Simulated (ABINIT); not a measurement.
## Excitons of TlBr (Pm-3m): kernels and approximations

Aim: follow the lowest exciton of TlBr (Pm-3m) as the mesh is refined.

Method: PBE and many-body steps on it, plane waves, in ABINIT 10.8.3.

Report form: the programs' logs are mostly left out.

## Step 1: The starting structure

It takes space group Pm-3m (No. 221, cubic). Conventional cell: a = 3.980 Å, b = 3.980 Å, c = 3.980 Å, α = 90.00°, β = 90.00°, γ = 90.00°. Nearest to Tl lie 8 Br at 3.45 Å. Nearest to Br lie 8 Tl at 3.45 Å. Farther neighbours and most contacts between anions are not listed.

Coordinates:

```cif
data_structure
_symmetry_space_group_name_H-M 'P 1'
_symmetry_Int_Tables_number 1
_cell_length_a 3.9800
_cell_length_b 3.9800
_cell_length_c 3.9800
_cell_angle_alpha 90.000
_cell_angle_beta 90.000
_cell_angle_gamma 90.000
_cell_volume 63.04
loop_
_atom_site_label
_atom_site_type_symbol
_atom_site_fract_x
_atom_site_fract_y
_atom_site_fract_z
_atom_site_occupancy
Tl1 Tl 0.00000 0.00000 0.00000 1
Br2 Br 0.50000 0.50000 0.50000 1
```

The cell and positions come from the Crystallography Open Database and are kept as given unless a step says otherwise. Spin-orbit coupling is left out unless a step names it.

## Step 2: Empty states on the mesh, 4×4×4 mesh, 274 bands

This step: ABINIT 10.8.3; DFT, PBE, plane waves, norm-conserving pseudopotentials.

The sums over transitions need many empty states on a uniform mesh; this step solves for them.

File run.abi:

```
acell 3*1.0 Angstrom
rprim 
  3.980000000000 0.000000000000 0.000000000000
  0.000000000000 3.980000000000 0.000000000000
  0.000000000000 0.000000000000 3.980000000000
ntypat 2
znucl 81 35
natom 2
typat 1 2
xred 
  0.000000000000 0.000000000000 0.000000000000
  0.500000000000 0.500000000000 0.500000000000
pp_dirpath "pseudos"
pseudos "Tl.upf, Br.upf"
ecut 34
ngkpt 4 4 4
nshiftk 1
shiftk 0 0 0
kptopt 1
chksymbreak 0
irdden 1
istwfk *1
nband 274
prtvol 0
optdriver 6
gwr_task "HDIAGO"
paral_kgb 0
occopt 1
indata_prefix "in"
outdata_prefix "out"
tmpdata_prefix "tmp"
```

On the command line:

```
OMP_NUM_THREADS=1 mpirun -n 8 abinit run.abi > log
```

Elapsed: 66 s, on 8 MPI ranks of AMD EPYC 7B13 (Zen 3), shared host; peak memory 7.5 GiB.

This step gave:

```yaml
gap: 1.862 eV
k_of_the_valence_top: 0.5, 0, 0
k_of_the_conduction_bottom: 0.5, 0, 0
least_direct_gap: 1.862 eV
k_points_computed: 10
lowest_point_of_the_top_converged_band_above_the_valence_top: 133.6369 eV
```

On this mesh the gap is 1.862 eV.

The density comes from a self-consistent run that is not shown.

## Step 3: Screening, 4×4×4 mesh, 266 bands, screening to 209.5 eV

The RPA dielectric matrix is built and inverted for each q.

This step: RPA screening on PBE, plane waves, norm-conserving pseudopotentials.

Edit run.abi of step 2 so:

```diff
@@ -20,10 +20,11 @@
 chksymbreak 0
-irdden 1
 istwfk *1
-nband 274
-prtvol 0
-optdriver 6
-gwr_task "HDIAGO"
-paral_kgb 0
 occopt 1
+irdwfk 1
+optdriver 3
+nband 266
+ecuteps 7.7
+inclvkb 2
+awtr 1
+symchi 1
 indata_prefix "in"
```

The job ended after 1.9 min (8 MPI ranks; peak memory 2.9 GiB).

This step gave:

| Quantity | Value |
| --- | --- |
| ε∞ with local fields, on this mesh, along the program's q direction | 6.526 |
| the same without local fields | 7.551 |
| plasma frequency | 28.83 eV |
| plane waves in the screening matrix | 461 |

Local fields lower ε∞ by 14 %. On a Γ-centred mesh this coarse the value itself is usually too large, while a short band sum pulls it down.

## Step 4: Self-energy, 4×4×4 mesh, 266 bands, screening to 209.5 eV

The self-energy is evaluated for the states that the input lists, and the levels follow from it, in one-shot runs by the linearised quasiparticle equation.

This step: G0W0 on PBE, plane waves, norm-conserving pseudopotentials.

Edit run.abi of step 3 so:

```diff
@@ -23,8 +23,17 @@
 irdwfk 1
-optdriver 3
+optdriver 4
 nband 266
+gwcalctyp 0
+ecutsigx 34
+symsigma 1
+nkptgw 2
+kptgw 
+  0.5000000000 0.0000000000 0.0000000000
+  0.0000000000 0.0000000000 0.0000000000
+bdgw 
+  17 22
+  17 21
 ecuteps 7.7
-inclvkb 2
-awtr 1
-symchi 1
+irdscr 1
+ppmodel 1
 indata_prefix "in"
```

Wall time 56 s (8 MPI ranks); peak memory 3.1 GiB.

Numbers from this step:

| Item | Value |
| --- | --- |
| G0W0 gap on the points computed | 3.515 eV |
| starting gap on the mesh | 1.862 eV |
| k of the valence top | 0.5, 0, 0 |
| k of the conduction bottom | 0.5, 0, 0 |
| least direct G0W0 gap on the computed points | 3.515 eV |

The gap on the mesh goes from 1.86 eV to 3.51 eV, a correction of +1.65 eV.

The gap opens by 1.653 eV; the next steps shift the empty bands rigidly by 1.653 eV.

## Step 5: Excitons

Optical absorption needs the electron-hole interaction, solved here in a basis of vertical transitions on the mesh.

This step: Bethe-Salpeter equation on PBE with a scissors shift, plane waves, norm-conserving pseudopotentials.

Edit run.abi of step 4 so:

```diff
@@ -23,17 +23,17 @@
 irdwfk 1
-optdriver 4
-nband 266
-gwcalctyp 0
-ecutsigx 34
-symsigma 1
-nkptgw 2
-kptgw 
-  0.5000000000 0.0000000000 0.0000000000
-  0.0000000000 0.0000000000 0.0000000000
-bdgw 
-  17 22
-  17 21
-ecuteps 7.7
+optdriver 99
+bs_calctype 1
+mbpt_sciss 1.653 eV
+bs_loband 16
+nband 22
+bs_exchange_term 1
+bs_coulomb_term 11
+bs_coupling 0
+bs_algorithm 1
+bs_freq_mesh 0 10 0.1 eV
+zcut 0.15 eV
+ecuteps 4
+ecutwfn 17
+inclvkb 2
 irdscr 1
-ppmodel 1
 indata_prefix "in"
```

Run time: 12 s. Hardware: 8 MPI ranks; peak memory 0.79 GiB; 93 s of CPU time.

This step gave:

```
direct gap of the transition levels                            : 3.515 eV
transitions in the window                                      : 768
first strong exciton (over a fiftieth of the strongest listed) : 3.145 eV
lowest state                                                   : 3.145 eV
binding of the lowest state below the direct gap               : 0.3702 eV
Coulomb term of one mesh cell                                  : 0.3937 eV
```

The binding is 0.94 times the screened Coulomb term of one mesh cell (0.39 eV), so it is not shown settled.

The lowest state lies at 3.145 eV, 0.370 eV under the direct gap.

Lines within 3 meV are set at the lowest of them, and the highest group, which the list may cut short, is left out. Exciton lines, with heights relative to the strongest:

```csv
position (eV),lines merged,"oscillator strength, relative"
3.145,3,34
3.920,3,45
3.947,3,0.0
5.200,3,100
5.268,1,0.0
```

The ε₂ has structure finer than the step of the table below, so its rows give means over 0.25 eV, whole bins alone (the curve runs from 0 to 10 eV). Peaks (eV: height): BSE 3.100: 6.07, 3.900: 8.65, 5.200: 20.7, 6.100: 16.3; no electron-hole interaction 3.500: 5.34, 4.300: 6.61, 5.700: 14.7, 6.600: 18.3, 7.900: 6.17; Kohn-Sham, no shift 1.900: 5.11, 2.700: 6.35, 4.000: 14.4, 4.900: 18.8.

Mean over the three Cartesian directions of q; broadening 0.15 eV; transition window only. Limits: finite bands, cutoff and mesh; no spin-orbit coupling; coarse k mesh; exciton not shown settled in the k mesh. Table of ε₂ by photon energy; means over each step:

```csv
photon energy (eV),BSE,no electron-hole interaction,"Kohn-Sham, no shift"
0.25,0.0144,0.00962,0.0387
0.50,0.0295,0.0196,0.0832
0.75,0.0459,0.0303,0.142
1.00,0.0649,0.0421,0.236
1.25,0.0877,0.0557,0.428
1.50,0.117,0.0720,1.04
1.75,0.157,0.0925,3.49
2.00,0.216,0.120,3.36
2.25,0.315,0.159,1.75
2.50,0.522,0.220,3.68
2.75,1.13,0.333,4.80
3.00,3.79,0.611,1.83
3.25,4.62,1.71,1.31
3.50,2.38,4.29,1.88
3.75,4.78,2.38,4.87
4.00,6.39,2.07,12.4
4.25,2.45,5.01,9.47
4.50,1.82,3.43,8.87
4.75,2.90,1.46,13.3
5.00,8.99,1.43,15.9
5.25,17.1,2.52,7.91
5.50,9.46,7.83,5.21
5.75,8.01,12.6,4.91
6.00,12.8,8.21,4.19
6.25,12.8,9.95,5.39
6.50,5.86,15.9,4.34
6.75,4.01,13.0,4.69
7.00,4.47,6.14,3.67
7.25,3.53,5.00,3.86
7.50,4.26,4.69,4.51
7.75,3.54,4.53,2.24
8.00,3.40,5.16,1.64
8.25,3.01,4.35,1.90
8.50,2.82,4.50,1.68
8.75,2.98,3.44,0.979
9.00,1.77,4.38,0.689
9.25,1.28,3.74,0.725
9.50,1.74,1.77,0.428
9.75,1.59,1.73,0.350
```

## Step 6: Triplet (no exchange term)

Edit run.abi of step 5 so:

```diff
@@ -28,3 +28,3 @@
 nband 22
-bs_exchange_term 1
+bs_exchange_term 0
 bs_coulomb_term 11
@@ -32,3 +32,3 @@
 bs_algorithm 1
-bs_freq_mesh 0 10 0.1 eV
+bs_freq_mesh 0 8 0.05 eV
 zcut 0.15 eV
```

The job ended after 12 s (8 MPI ranks; peak memory 0.79 GiB).

The lowest triplet lies at 3.123 eV; without spin-orbit coupling triplets are dark, so no spectrum is read.

## Step 7: Beyond Tamm-Dancoff

Edit run.abi of step 6 so:

```diff
@@ -28,5 +28,5 @@
 nband 22
-bs_exchange_term 0
+bs_exchange_term 1
 bs_coulomb_term 11
-bs_coupling 0
+bs_coupling 1
 bs_algorithm 1
```

Wall time 31 s (8 MPI ranks); peak memory 0.81 GiB.

Numbers from this step:

```yaml
direct_gap_of_the_transition_levels: 3.515 eV
transitions_in_the_window: 768
lowest_state: 3.14 eV
binding_of_the_lowest_state_below_the_direct_gap: 0.3750 eV
coulomb_term_of_one_mesh_cell: 0.3937 eV
```

The binding is 0.95 times the screened Coulomb term of one mesh cell (0.39 eV), so it is not shown settled.

The lowest state lies at 3.140 eV, 0.375 eV under the direct gap.

## Step 8: Dielectric constant by perturbation theory

ε∞ sets how strongly the crystal screens. Perturbation theory gives it with local fields and without a sum over empty bands.

This step: DFT, PBE, linear response to an electric field, plane waves, norm-conserving pseudopotentials.

File run.abi:

```
acell 3*1.0 Angstrom
rprim 
  3.980000000000 0.000000000000 0.000000000000
  0.000000000000 3.980000000000 0.000000000000
  0.000000000000 0.000000000000 3.980000000000
ntypat 2
znucl 81 35
natom 2
typat 1 2
xred 
  0.000000000000 0.000000000000 0.000000000000
  0.500000000000 0.500000000000 0.500000000000
pp_dirpath "pseudos"
pseudos "Tl.upf, Br.upf"
ecut 34
ngkpt 6 6 6
nshiftk 1
shiftk 0.5 0.5 0.5
chksymbreak 0
ndtset 3
nband 19
occopt 1
istwfk *1
nstep 60
tolwfr1 1e-18
iscf2 -3
rfelfd2 2
kptopt2 2
getwfk2 1
tolwfr2 1e-18
rfelfd3 3
kptopt3 2
getwfk3 1
getddk3 2
tolvrs3 1e-08
rfdir 1 1 1
nqpt2 1
nqpt3 1
qpt 0 0 0
prtwf3 0
prtden 0
optforces1 0
optstress1 0
kptopt1 1
indata_prefix "in"
outdata_prefix "out"
tmpdata_prefix "tmp"
```

Wall time 2 min (8 MPI ranks); peak memory 1.1 GiB; 16 min of CPU time.

The field response gives a mean ε∞ of 6.00, which the model screening below takes as its input.

## Step 9: Model screening

This step: Bethe-Salpeter equation on PBE with a scissors shift, plane waves, norm-conserving pseudopotentials.

File run.abi:

```
acell 3*1.0 Angstrom
rprim 
  3.980000000000 0.000000000000 0.000000000000
  0.000000000000 3.980000000000 0.000000000000
  0.000000000000 0.000000000000 3.980000000000
ntypat 2
znucl 81 35
natom 2
typat 1 2
xred 
  0.000000000000 0.000000000000 0.000000000000
  0.500000000000 0.500000000000 0.500000000000
pp_dirpath "pseudos"
pseudos "Tl.upf, Br.upf"
ecut 34
ngkpt 4 4 4
nshiftk 1
shiftk 0 0 0
kptopt 1
chksymbreak 0
istwfk *1
occopt 1
irdwfk 1
optdriver 99
bs_calctype 1
mbpt_sciss 1.653 eV
bs_loband 16
nband 22
bs_exchange_term 1
bs_coulomb_term 21
bs_coupling 0
bs_algorithm 2
bs_freq_mesh 0 10 0.1 eV
zcut 0.15 eV
ecuteps 4
ecutwfn 17
inclvkb 2
mdf_epsinf 6
irdden 1
bs_haydock_niter 300
bs_haydock_tol -0.02 0
indata_prefix "in"
outdata_prefix "out"
tmpdata_prefix "tmp"
```

Wall time 11 s (8 MPI ranks); peak memory 0.75 GiB.

Numbers from this step:

| Item | Value |
| --- | --- |
| direct gap of the transition levels | 3.515 eV |
| transitions in the window | 768 |
| Coulomb term of one mesh cell | 0.4284 eV |

## Step 10: Empty states on the mesh, 6×6×6 mesh, 33 bands

This step: DFT, PBE, plane waves, norm-conserving pseudopotentials.

File run.abi:

```
acell 3*1.0 Angstrom
rprim 
  3.980000000000 0.000000000000 0.000000000000
  0.000000000000 3.980000000000 0.000000000000
  0.000000000000 0.000000000000 3.980000000000
ntypat 2
znucl 81 35
natom 2
typat 1 2
xred 
  0.000000000000 0.000000000000 0.000000000000
  0.500000000000 0.500000000000 0.500000000000
pp_dirpath "pseudos"
pseudos "Tl.upf, Br.upf"
ecut 34
ngkpt 6 6 6
nshiftk 1
shiftk 0.11 0.21 0.31
kptopt 3
chksymbreak 0
iscf -2
irdden 1
istwfk *1
nband 33
nbdbuf 4
tolwfr 1e-09
nstep 60
prtvol 0
indata_prefix "in"
outdata_prefix "out"
tmpdata_prefix "tmp"
```

Wall time 53 s (8 MPI ranks); peak memory 0.98 GiB; 7.1 min of CPU time.

Numbers from this step:

```
gap                                                           : 2.116 eV
k of the valence top                                          : -0.4817, 0.035, 0.0517
k of the conduction bottom                                    : -0.4817, 0.035, 0.0517
least direct gap                                              : 2.116 eV
k points computed                                             : 216
lowest point of the top converged band, above the valence top : 13.99 eV
```

On this mesh the gap is 2.116 eV.

## Step 11: Denser, shifted k mesh (6×6×6)

This step: Bethe-Salpeter equation on PBE with a scissors shift, plane waves, norm-conserving pseudopotentials.

Edit run.abi of step 10 so:

```diff
@@ -20,10 +20,23 @@
 chksymbreak 0
-iscf -2
+istwfk *1
+occopt 1
+irdwfk 1
+optdriver 99
+bs_calctype 1
+mbpt_sciss 1.653 eV
+bs_loband 16
+nband 22
+bs_exchange_term 1
+bs_coulomb_term 21
+bs_coupling 0
+bs_algorithm 2
+bs_freq_mesh 0 10 0.1 eV
+zcut 0.15 eV
+ecuteps 3
+ecutwfn 17
+inclvkb 2
+mdf_epsinf 6
 irdden 1
-istwfk *1
-nband 33
-nbdbuf 4
-tolwfr 1e-09
-nstep 60
-prtvol 0
+bs_haydock_niter 300
+bs_haydock_tol -0.02 0
 indata_prefix "in"
```

Wall time 41 s (8 MPI ranks); peak memory 3.1 GiB; 5.4 min of CPU time.

This step gave:

```yaml
direct_gap_of_the_transition_levels: 3.768 eV
transitions_in_the_window: 2592
coulomb_term_of_one_mesh_cell: 0.2856 eV
```

Mean over the three Cartesian directions of q; broadening 0.15 eV; transition window only. Limits: finite bands, cutoff and mesh; no spin-orbit coupling; exciton not shown settled in the k mesh. Table of ε₂ by photon energy; read off at these points:

```csv
photon energy (eV),BSE,no electron-hole interaction,"Kohn-Sham, no shift"
0.00,0,0,0
0.30,0.0114,0.00797,0.023
0.50,0.0192,0.0134,0.0393
0.80,0.0317,0.0219,0.0675
1.10,0.0457,0.0313,0.104
1.40,0.0622,0.0419,0.161
1.60,0.0750,0.0499,0.226
1.90,0.0988,0.0641,0.510
2.20,0.131,0.0819,1.19
2.40,0.160,0.0968,0.832
2.70,0.226,0.127,1.67
3.00,0.358,0.174,2.90
3.20,0.583,0.229,3.32
3.50,1.86,0.441,4.33
3.80,1.34,1.31,6.76
4.10,3.24,0.885,7.01
4.30,5.12,1.49,8.19
4.60,5.70,2.91,11.4
4.90,7.78,3.45,12.0
5.10,9.61,4.04,11.0
5.40,9.13,6.25,8.65
5.70,12.0,7.00,6.72
5.90,12.9,7.72,6.05
6.20,9.79,11.0,4.92
6.50,7.18,12.1,4.67
6.80,5.64,10.6,4.49
7.00,5.15,9.16,3.95
7.30,4.29,6.76,3.31
7.60,3.75,5.79,2.51
7.80,3.62,4.97,2.03
8.10,3.25,4.77,1.84
8.40,2.61,4.54,1.76
8.60,2.24,4.07,1.43
8.90,1.85,3.41,0.818
9.20,1.50,2.66,0.582
9.50,1.43,1.99,0.507
9.70,1.28,1.85,0.472
10.00,0.910,1.80,0.408
```

[end of part 1 of 2]

[Paths, hosts, dates, memory and timing lines, banners, echoed tables and standing remarks are left out of the program output.]

[Logs are printed without paths, hosts, clocks, repeated set-up lines and the standing remarks that a program may print on its own settings, such as how far it seeks lower states.]

[Runs of the session that timed out or met a known fault of the program may be left out.]

[Hosts, paths, dates, database ids (printed as entryN), source tags and the programs' standing remarks are cut or masked in the printed files.]

[G0W0 gaps are taken among the corrected bands and points alone; a level outside them can change the order at an edge.]

[Where the unnamed code stands beside ABINIT at settings called matched, ABINIT's density can come from a denser mesh and the files from another edition; pairs whose starting gaps differed by over 0.03 eV were left out, so agreement reads better than it is.]
